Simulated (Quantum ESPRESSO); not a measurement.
# BaS (Fm-3m): functionals and potentials for phonons, part 4 of 4

How much do the vibrations of BaS (Fm-3m) move from one level of theory to another?

Quantum ESPRESSO 7.5; DFT LDA, scalar-relativistic, plane waves, PseudoDojo norm-conserving pseudopotentials.

So far, mean static dielectric tensor (ions relaxed, fixed cell): step 6 (zone-centre analysis) 14.5; step 11 (PBE PseudoDojo norm-conserving, cell volume +7.7 %) 15.2.

## Step 14: Relaxation, PBEsol, PseudoDojo NC

The potential files change with the level, under the same file names as before.

This step: DFT PBEsol, scalar-relativistic, plane waves, PseudoDojo norm-conserving pseudopotentials (Quantum ESPRESSO 7.5).

The input, relax.in:

```
&control
   calculation = 'vc-relax'
   prefix = 'x'
   outdir = './tmp'
   pseudo_dir = './pseudo'
   tprnfor = .true.
   tstress = .true.
   forc_conv_thr = 2.0d-05
   etot_conv_thr = 1.0d-07
   nstep = 40
/
&system
   ibrav = 0
   nat = 2
   ntyp = 2
   ecutwfc = 68
   occupations = 'fixed'
   nbnd = 10
/
&electrons
   conv_thr = 1.0d-11
   mixing_beta = 0.7
   electron_maxstep = 100
/
&ions
/
&cell
   press_conv_thr = 0.2
/
ATOMIC_SPECIES
 Ba    137.3270  Ba.upf
 S      32.0600  S.upf
CELL_PARAMETERS angstrom
     0.000000000    3.142634819    3.142634819
     3.142634819    0.000000000    3.142634819
     3.142634819    3.142634819    0.000000000
ATOMIC_POSITIONS crystal
 Ba     0.000000000   0.000000000   0.000000000
 S      0.500000000   0.500000000   0.500000000
K_POINTS automatic
 6 6 6 0 0 0
```

The run is started by

```sh
$ OMP_NUM_THREADS=1 mpirun -n 4 pw.x -nk 4 -in relax.in > relax.out
```

Output:

```text
[banners, grids, parts of the stress and lines that vanish by symmetry left out]
[banner, memory and clock lines left out]
Program PWSCF v.7.5

[...]
kinetic-energy cutoff     =      68.0000  Ry
     charge density cutoff     =     272.0000  Ry
     scf convergence threshold =      1.0E-11
[...]
energy convergence thresh.=      1.0E-07
     force convergence thresh. =      2.0E-05
     press convergence thresh. =      2.0E-01
     Exchange-correlation= PBESOL
                           (   1   4  10   8   0   0   0)
[...]
48 Sym. Ops., with inversion, found
[...]
number of k points=    16
[...]
End of self-consistent calculation
[...]
highest occupied, lowest unoccupied level (ev):     6.2558    8.1883
!    total energy              =     -78.53131764 Ry
[...]
convergence has been achieved in  10 iterations
[...]
charge density cutoff     =     272.0000  Ry
     scf convergence threshold =      1.0E-13
[...]
press convergence thresh. =      2.0E-01
     Exchange-correlation= PBESOL
                           (   1   4  10   8   0   0   0)
[...]
48 Sym. Ops., with inversion, found
[...]
number of k points=    16
[...]
c_bands:  1 eigenvalues not converged
     c_bands:  1 eigenvalues not converged
[...]
End of self-consistent calculation
[...]
highest occupied, lowest unoccupied level (ev):     5.9688    7.9562
!    total energy              =     -78.53189461 Ry
[...]
convergence has been achieved in  15 iterations
[...]
atom    1 type  1   force =    -0.00000000   -0.00000000    0.00000000
     atom    2 type  2   force =     0.00000000    0.00000000    0.00000000
     Total force =     0.000000     Total SCF correction =     0.000000
[...]
total   stress  (Ry/bohr**3)                   (kbar)     P=        0.01
[...]
XML data file, charge density, pseudopotentials, collected wavefunctions
```

It took 26 s on 4 MPI ranks of Intel Xeon at 2.70GHz, shared host.

The steps of the relaxation:

```
step  energy less that of the first step (eV)  largest force (eV/Å)  pressure (GPa)  volume (Å³)
   1                                   0.0000                0.0000            1.42        62.07
   2                                  -0.0035                0.0000            1.05        62.53
   3                                  -0.0061                0.0000            0.65        63.02
   4                                  -0.0078                0.0000            0.08        63.78
   5                                  -0.0078                0.0000            0.00        63.89
   6                                  -0.0078                0.0000            0.00        63.89
   7                                  -0.0078                0.0000            0.00        63.89
```

```
conventional cell, symmetrised  before  after  change
                         a (Å)   6.285  6.346  +1.0 %
                         b (Å)   6.285  6.346  +1.0 %
                         c (Å)   6.285  6.346  +1.0 %
              volume (Å³/atom)   31.04  31.94  +2.9 %
```

The relaxed structure:

```
CELL_PARAMETERS angstrom
0.00000 3.17296 3.17296
3.17296 0.00000 3.17296
3.17296 3.17296 0.00000
ATOMIC_POSITIONS crystal
Ba 0.00000 0.00000 0.00000
S 0.50000 0.50000 0.50000
```

This step gave:

* volume per atom: 31.94 Å³
* pressure: 0.001 GPa
* gap on the k-mesh: 1.987 eV

The volume changes by +2.9 % from the cell with which this run began.

## Step 15: Ground state, PBEsol, PseudoDojo NC

The input, scf.in:

```
&control
   calculation = 'scf'
   prefix = 'x'
   outdir = './tmp'
   pseudo_dir = './pseudo'
   tprnfor = .true.
   tstress = .true.
/
&system
   ibrav = 0
   nat = 2
   ntyp = 2
   ecutwfc = 57.0
   occupations = 'fixed'
   nbnd = 10
/
&electrons
   conv_thr = 1.0d-12
   mixing_beta = 0.7
   electron_maxstep = 100
/
ATOMIC_SPECIES
 Ba    137.3270  Ba.upf
 S      32.0600  S.upf
CELL_PARAMETERS angstrom
     0.000000000    3.172964213    3.172964213
     3.172964213    0.000000000    3.172964213
     3.172964213    3.172964213    0.000000000
ATOMIC_POSITIONS crystal
 Ba     0.000000000   0.000000000   0.000000000
 S      0.500000000   0.500000000   0.500000000
K_POINTS automatic
 6 6 6 0 0 0
```

The run is started by

```sh
$ OMP_NUM_THREADS=1 mpirun -n 4 pw.x -nk 4 -in scf.in > scf.out
```

Output:

```text
[banners, grids, parts of the stress and lines that vanish by symmetry left out]
[banner, memory and clock lines left out]
Program PWSCF v.7.5

[...]
kinetic-energy cutoff     =      57.0000  Ry
     charge density cutoff     =     228.0000  Ry
     scf convergence threshold =      1.0E-12
[...]
Exchange-correlation= PBESOL
                           (   1   4  10   8   0   0   0)
[...]
48 Sym. Ops., with inversion, found
[...]
number of k points=    16
[...]
End of self-consistent calculation
[...]
highest occupied, lowest unoccupied level (ev):     5.9688    7.9562
!    total energy              =     -78.53188730 Ry
[...]
convergence has been achieved in  12 iterations
[...]
atom    1 type  1   force =     0.00000000    0.00000000    0.00000000
     atom    2 type  2   force =     0.00000000   -0.00000000    0.00000000
     Total force =     0.000000     Total SCF correction =     0.000000
[...]
total   stress  (Ry/bohr**3)                   (kbar)     P=       -0.01
[...]
XML data file, charge density, pseudopotentials, collected wavefunctions
```

The job ended after 7.4 s (4 MPI ranks).

Read from the output:

```
pressure : -0.001 GPa
```

## Step 16: Zone-centre response, PBEsol, PseudoDojo NC

It starts from a fresh copy of the ground state of step 15.

The input, ph.in:

```
phonons
&inputph
   prefix = 'x'
   outdir = './tmp'
   fildyn = 'g.dyn'
   tr2_ph = 1.0d-18
   epsil = .true.
/
0.000000000000 0.000000000000 0.000000000000
```

The run is started by

```sh
$ OMP_NUM_THREADS=1 mpirun -n 4 ph.x -nk 4 -in ph.in > ph.out
```

Output:

```text
[banners, grids, parts of the stress and lines that vanish by symmetry left out]
[banner, memory and clock lines left out]
Program PHONON v.7.5

[...]
Exchange-correlation= PBESOL
                           (   1   4  10   8   0   0   0)
[...]
kinetic-energy cut-off    =      57.0000  Ry
     charge density cut-off    =     228.0000  Ry
     convergence threshold     =      1.0E-18
[...]
Exchange-correlation= PBESOL
                           (   1   4  10   8   0   0   0)
[...]
q = (   0.0000000   0.0000000   0.0000000 )
     49 Sym.Ops. (with q -> -q+G )
     G cutoff =  415.2725  (  25101 G-vectors)     FFT grid: ( 45, 45, 45)
     number of k points=    16
[...]
Mode symmetry, O_h (m-3m)  point group:
[...]
Dielectric constant
[...]
End of electric fields calculation
          Dielectric constant in cartesian axis
          (       5.089692141       0.000000000       0.000000000 )
[...]
Ey  (       -0.00000        2.62543       -0.00000 )
      Ez  (       -0.00000       -0.00000        2.62543 )
           atom    2  S     Mean Z*:       -2.63689
      Ex  (       -2.63689       -0.00000       -0.00000 )
      Ey  (       -0.00000       -2.63689       -0.00000 )
      Ez  (       -0.00000       -0.00000       -2.63689 )
          Effective charges Sum: Mean:       -0.01146
[...]
Effective charges (d Force / dE) in cartesian axis with asr applied:
           atom    1  Ba    Mean Z*:        2.63116
[...]
atom    2  S     Mean Z*:       -2.63116
[...]
q = (    0.000000000   0.000000000   0.000000000 )
[...]
freq (    1) =      -0.074783 [THz] =      -2.494488 [cm-1]
     freq (    2) =      -0.074783 [THz] =      -2.494488 [cm-1]
     freq (    3) =      -0.074783 [THz] =      -2.494488 [cm-1]
     freq (    4) =       4.373717 [THz] =     145.891494 [cm-1]
     freq (    5) =       4.373717 [THz] =     145.891494 [cm-1]
     freq (    6) =       4.373717 [THz] =     145.891494 [cm-1]
[...]
Mode symmetry, O_h (m-3m)  point group:
     freq (   1-   3) =         -2.5  [cm-1]   --> T_1u G_15  G_4- I
     freq (   4-   6) =        145.9  [cm-1]   --> T_1u G_15  G_4- I
```

It took 77 s on 4 MPI ranks; 5.1 min of CPU time.

Read from the output:

```
miss of the charge sum rule                                       : 0.01146 e
largest acoustic frequency at the zone centre before the sum rule : -2.49 cm⁻¹
highest optical zone-centre mode (no LO-TO term)                  : 145.9 cm⁻¹
lowest optical zone-centre mode                                   : 145.9 cm⁻¹
mean high-frequency dielectric constant                           : 5.090
largest Born charge in size (third of the trace)                  : 2.637 e
```

Born charge (rows field, columns displacement), before the sum rule (e), principal values of the symmetric part by kind of site:

```
atom  atoms with these values    low  middle   high   mean
 Ba1                        1   2.63    2.63   2.63   2.63
  S2                        1  -2.64   -2.64  -2.64  -2.64
```

In full for S2:

```
-2.64  0.00  0.00
 0.00 -2.64  0.00
 0.00  0.00 -2.64
```

The acoustic modes at Γ come out as far as 2.5 cm⁻¹ from zero, where they should vanish, a small numerical error; the Born charges miss their sum rule by 0.011 e, which is good.

## Step 17: Zone-centre analysis, PBEsol, PseudoDojo NC

The input, dynmat.in:

```
&input
   fildyn = 'g.dyn'
   asr = 'simple'
   fileig = 'dynmat.eig'
   lperm = .true.
/
```

The run is started by

```sh
$ dynmat.x -in dynmat.in > dynmat.out
```

Output:

```text
[banners, grids, parts of the stress and lines that vanish by symmetry left out]
[banner, memory and clock lines left out]
Program DYNMAT v.7.5

     Reading Dynamical Matrix from file g.dyn
     ...Force constants read
     ...epsilon and Z* read
     A direction for q was not specified:TO-LO splitting will be absent

     Polarizability (A^3 units)
     multiply by 0.423150 for Clausius-Mossotti correction
        20.792479    0.000000    0.000000
         0.000000   20.792479   -0.000000
[...]
IR activities are in (D/A)^2/amu units

# mode   [cm-1]    [THz]      IR
    1     -0.00   -0.0000    0.0000
    2      0.00    0.0000    0.0000
    3      0.00    0.0000    0.0000
    4    145.90    4.3741    6.1450
    5    145.90    4.3741    6.1450
    6    145.90    4.3741    6.1450

Electronic dielectric permittivity tensor (relative, adimensional)
[...]
... with zone-center polar mode contributions
[...]
0.000000   14.726273    0.000000
        -0.000000    0.000000   14.726273
```

Run time: 0.67 s. Hardware: 1 thread.

Read from the output:

* mean static dielectric constant: 14.73

Unit eigenvectors of the mass-weighted matrix after the sum rule; no LO-TO term. The modes at Γ (shares of kinetic energy by element, %):

```
mode  frequency (cm⁻¹)  symmetry  Ba %  S %
   1               0.0  acoustic    81   19
   2               0.0  acoustic    81   19
   3               0.0  acoustic    81   19
   4             145.9       T1u    19   81
   5             145.9       T1u    19   81
   6             145.9       T1u    19   81
```

With PBEsol and PseudoDojo NC the highest optical mode lies at 146 cm⁻¹, -4.2 % from the first level, in a cell 2.9 % larger.

## Step 18: Check by a frozen phonon, PBEsol, PseudoDojo NC

The atoms are moved along one mode, by 0.015 Å at most in any Cartesian component, and the restoring forces give its frequency without the response code: a check of the response kernel of this functional.

The input, frozen.in:

```
&control
   calculation = 'scf'
   prefix = 'x'
   outdir = './tmp'
   pseudo_dir = './pseudo'
   tprnfor = .true.
/
&system
   ibrav = 0
   nat = 2
   ntyp = 2
   ecutwfc = 57.0
   occupations = 'fixed'
   nbnd = 10
/
&electrons
   conv_thr = 1.0d-11
   mixing_beta = 0.7
   electron_maxstep = 100
/
ATOMIC_SPECIES
 Ba    137.3270  Ba.upf
 S      32.0600  S.upf
CELL_PARAMETERS angstrom
     0.000000000    3.172964213    3.172964213
     3.172964213    0.000000000    3.172964213
     3.172964213    3.172964213    0.000000000
ATOMIC_POSITIONS crystal
 Ba     0.000551891  -0.000551891  -0.000551891
 S      0.497636280   0.502363720   0.502363720
K_POINTS automatic
 6 6 6 0 0 0
```

The run is started by

```sh
$ OMP_NUM_THREADS=1 mpirun -n 4 pw.x -nk 4 -in frozen.in > frozen.out
```

Output:

```text
[banners, grids, parts of the stress and lines that vanish by symmetry left out]
[banner, memory and clock lines left out]
Program PWSCF v.7.5

[...]
kinetic-energy cutoff     =      57.0000  Ry
     charge density cutoff     =     228.0000  Ry
     scf convergence threshold =      1.0E-11
[...]
Exchange-correlation= PBESOL
                           (   1   4  10   8   0   0   0)
[...]
8 Sym. Ops. (no inversion) found
[...]
number of k points=    30
[...]
End of self-consistent calculation
[...]
highest occupied, lowest unoccupied level (ev):     5.9682    7.9562
!    total energy              =     -78.53186168 Ry
[...]
convergence has been achieved in  12 iterations
[...]
atom    1 type  1   force =     0.00146669   -0.00000000    0.00000000
     atom    2 type  2   force =    -0.00146669    0.00000000   -0.00000000
     Total force =     0.002074     Total SCF correction =     0.000000

     XML data file, charge density, pseudopotentials, collected wavefunctions
```

Elapsed: 9.2 s, on 4 MPI ranks.

Read from the output:

| Property | Result |
| --- | --- |
| gap on the k-mesh | 1.988 eV |
| frequency from the forces | 146 cm⁻¹ |
| frequency from linear response | 145.9 cm⁻¹ |

The forces give 146.0 cm⁻¹ against 145.9 cm⁻¹ from linear response after the sum rule.

## Step 19: The LO-TO splitting (0 0 1)

The input, dynmat.in:

```
&input
   fildyn = 'g.dyn'
   asr = 'simple'
   fileig = 'dynmat.eig'
   q(1) = 0.0
   q(2) = 0.0
   q(3) = 1.0
/
```

The run is started by

```sh
$ dynmat.x -in dynmat.in > dynmat.out
```

Output:

```text
[banner, memory and clock lines left out]
Program DYNMAT v.7.5

     Reading Dynamical Matrix from file g.dyn
     ...Force constants read
     ...epsilon and Z* read

     Polarizability (A^3 units)
     multiply by 0.423150 for Clausius-Mossotti correction
        20.792479    0.000000    0.000000
         0.000000   20.792479   -0.000000
         0.000000   -0.000000   20.792479

     IR activities are in (D/A)^2/amu units

# mode   [cm-1]    [THz]      IR
    1     -0.00   -0.0000    0.0000
    2     -0.00   -0.0000    0.0000
    3     -0.00   -0.0000    0.0000
    4    145.90    4.3741    6.1450
    5    145.90    4.3741    6.1450
    6    248.18    7.4402    6.1450
```

Elapsed: 0.69 s, on 1 thread.

Read from the output:

- highest mode moved by the LO-TO term: 248.2 cm⁻¹

Zone-centre frequencies as printed; negative means imaginary. Modes:

```
mode  frequency (cm⁻¹)
   1                 0
   2                 0
   3                 0
   4             145.9
   5             145.9
   6             248.2
```

The field moves one mode, from 146 to 248 cm⁻¹; the others stay.

## Step 20: All levels side by side

Simple sum rule. Levels:

```
functional                  potentials  ecutwfc (Ry)  k mesh  volume (Å³/atom)  pressure (GPa)  gap (eV)  optical mode 1 (cm⁻¹)  optical mode 2 (cm⁻¹)  optical mode 3 (cm⁻¹)  mean ε∞  CPU time (s)
       LDA  PseudoDojo norm-conserving            57   6x6x6             31.04               0     1.861                  152.4                  152.4                  152.4     5.26         270.6
       PBE  PseudoDojo norm-conserving            57   6x6x6             33.42               0     2.185                  136.2                  136.2                  136.2    4.817         313.8
    PBEsol  PseudoDojo norm-conserving            57   6x6x6             31.94               0     1.987                  145.9                  145.9                  145.9     5.09         332.1
```

## Step 21: Outcome

| Quantity | Value |
| --- | --- |
| space group after relaxation | Fm-3m |
| volume per atom | 31.0 Å³ |
| gap on the k-mesh | 1.86 eV |
| highest optical zone-centre mode (no LO-TO term) | 152.4 cm⁻¹ |
| highest mode moved by the LO-TO term | 253.0 cm⁻¹ |
| mean high-frequency dielectric constant | 5.26 |
| largest Born charge in size (third of the trace) | 2.66 e |
| mean static dielectric constant | 14.5 |
| imaginary optical modes at the zone centre, first level (no q mesh in this session) | none |
| highest listed optical mode, LDA with PseudoDojo NC | 152.4 cm⁻¹ |
| highest listed optical mode, PBE with PseudoDojo NC | 136.2 cm⁻¹ |
| highest listed optical mode, PBEsol with PseudoDojo NC | 145.9 cm⁻¹ |

Counted from their means, the levels span 7.4 % in volume and 11.1 % in the highest listed mode. Levels with a larger cell give a softer mode. ε∞ runs from 4.817 to 5.26 over the levels. At the LDA level the optical modes of BaS (Fm-3m) at the zone centre (no LO-TO term) lie at 152 cm⁻¹. Along the directions run, the highest mode that the macroscopic field moves lies at 253 cm⁻¹. Lattice motion raises the mean dielectric constant from 5.260 to 14.50. The Born charge of S is -2.659 e against a formal charge of -2, somewhat above it. The Lyddane-Sachs-Teller relation holds: (ωLO/ωTO)² is 2.76 and ε₀/ε∞ is 2.76. These are harmonic frequencies at zero temperature: anharmonic shifts and linewidths and thermal expansion are left out. Spin-orbit coupling is left out, which can matter for the heavy elements here.

[Host names and launcher messages were left out of these logs when they were recorded.]

[Logs are printed without paths, hosts, clocks, repeated set-up lines and the standing remarks that a program may print on its own settings, such as how far it seeks lower states.]

[Hosts, paths, dates, database ids (printed as entryN), source tags and the programs' standing remarks are cut or masked in the printed files.]
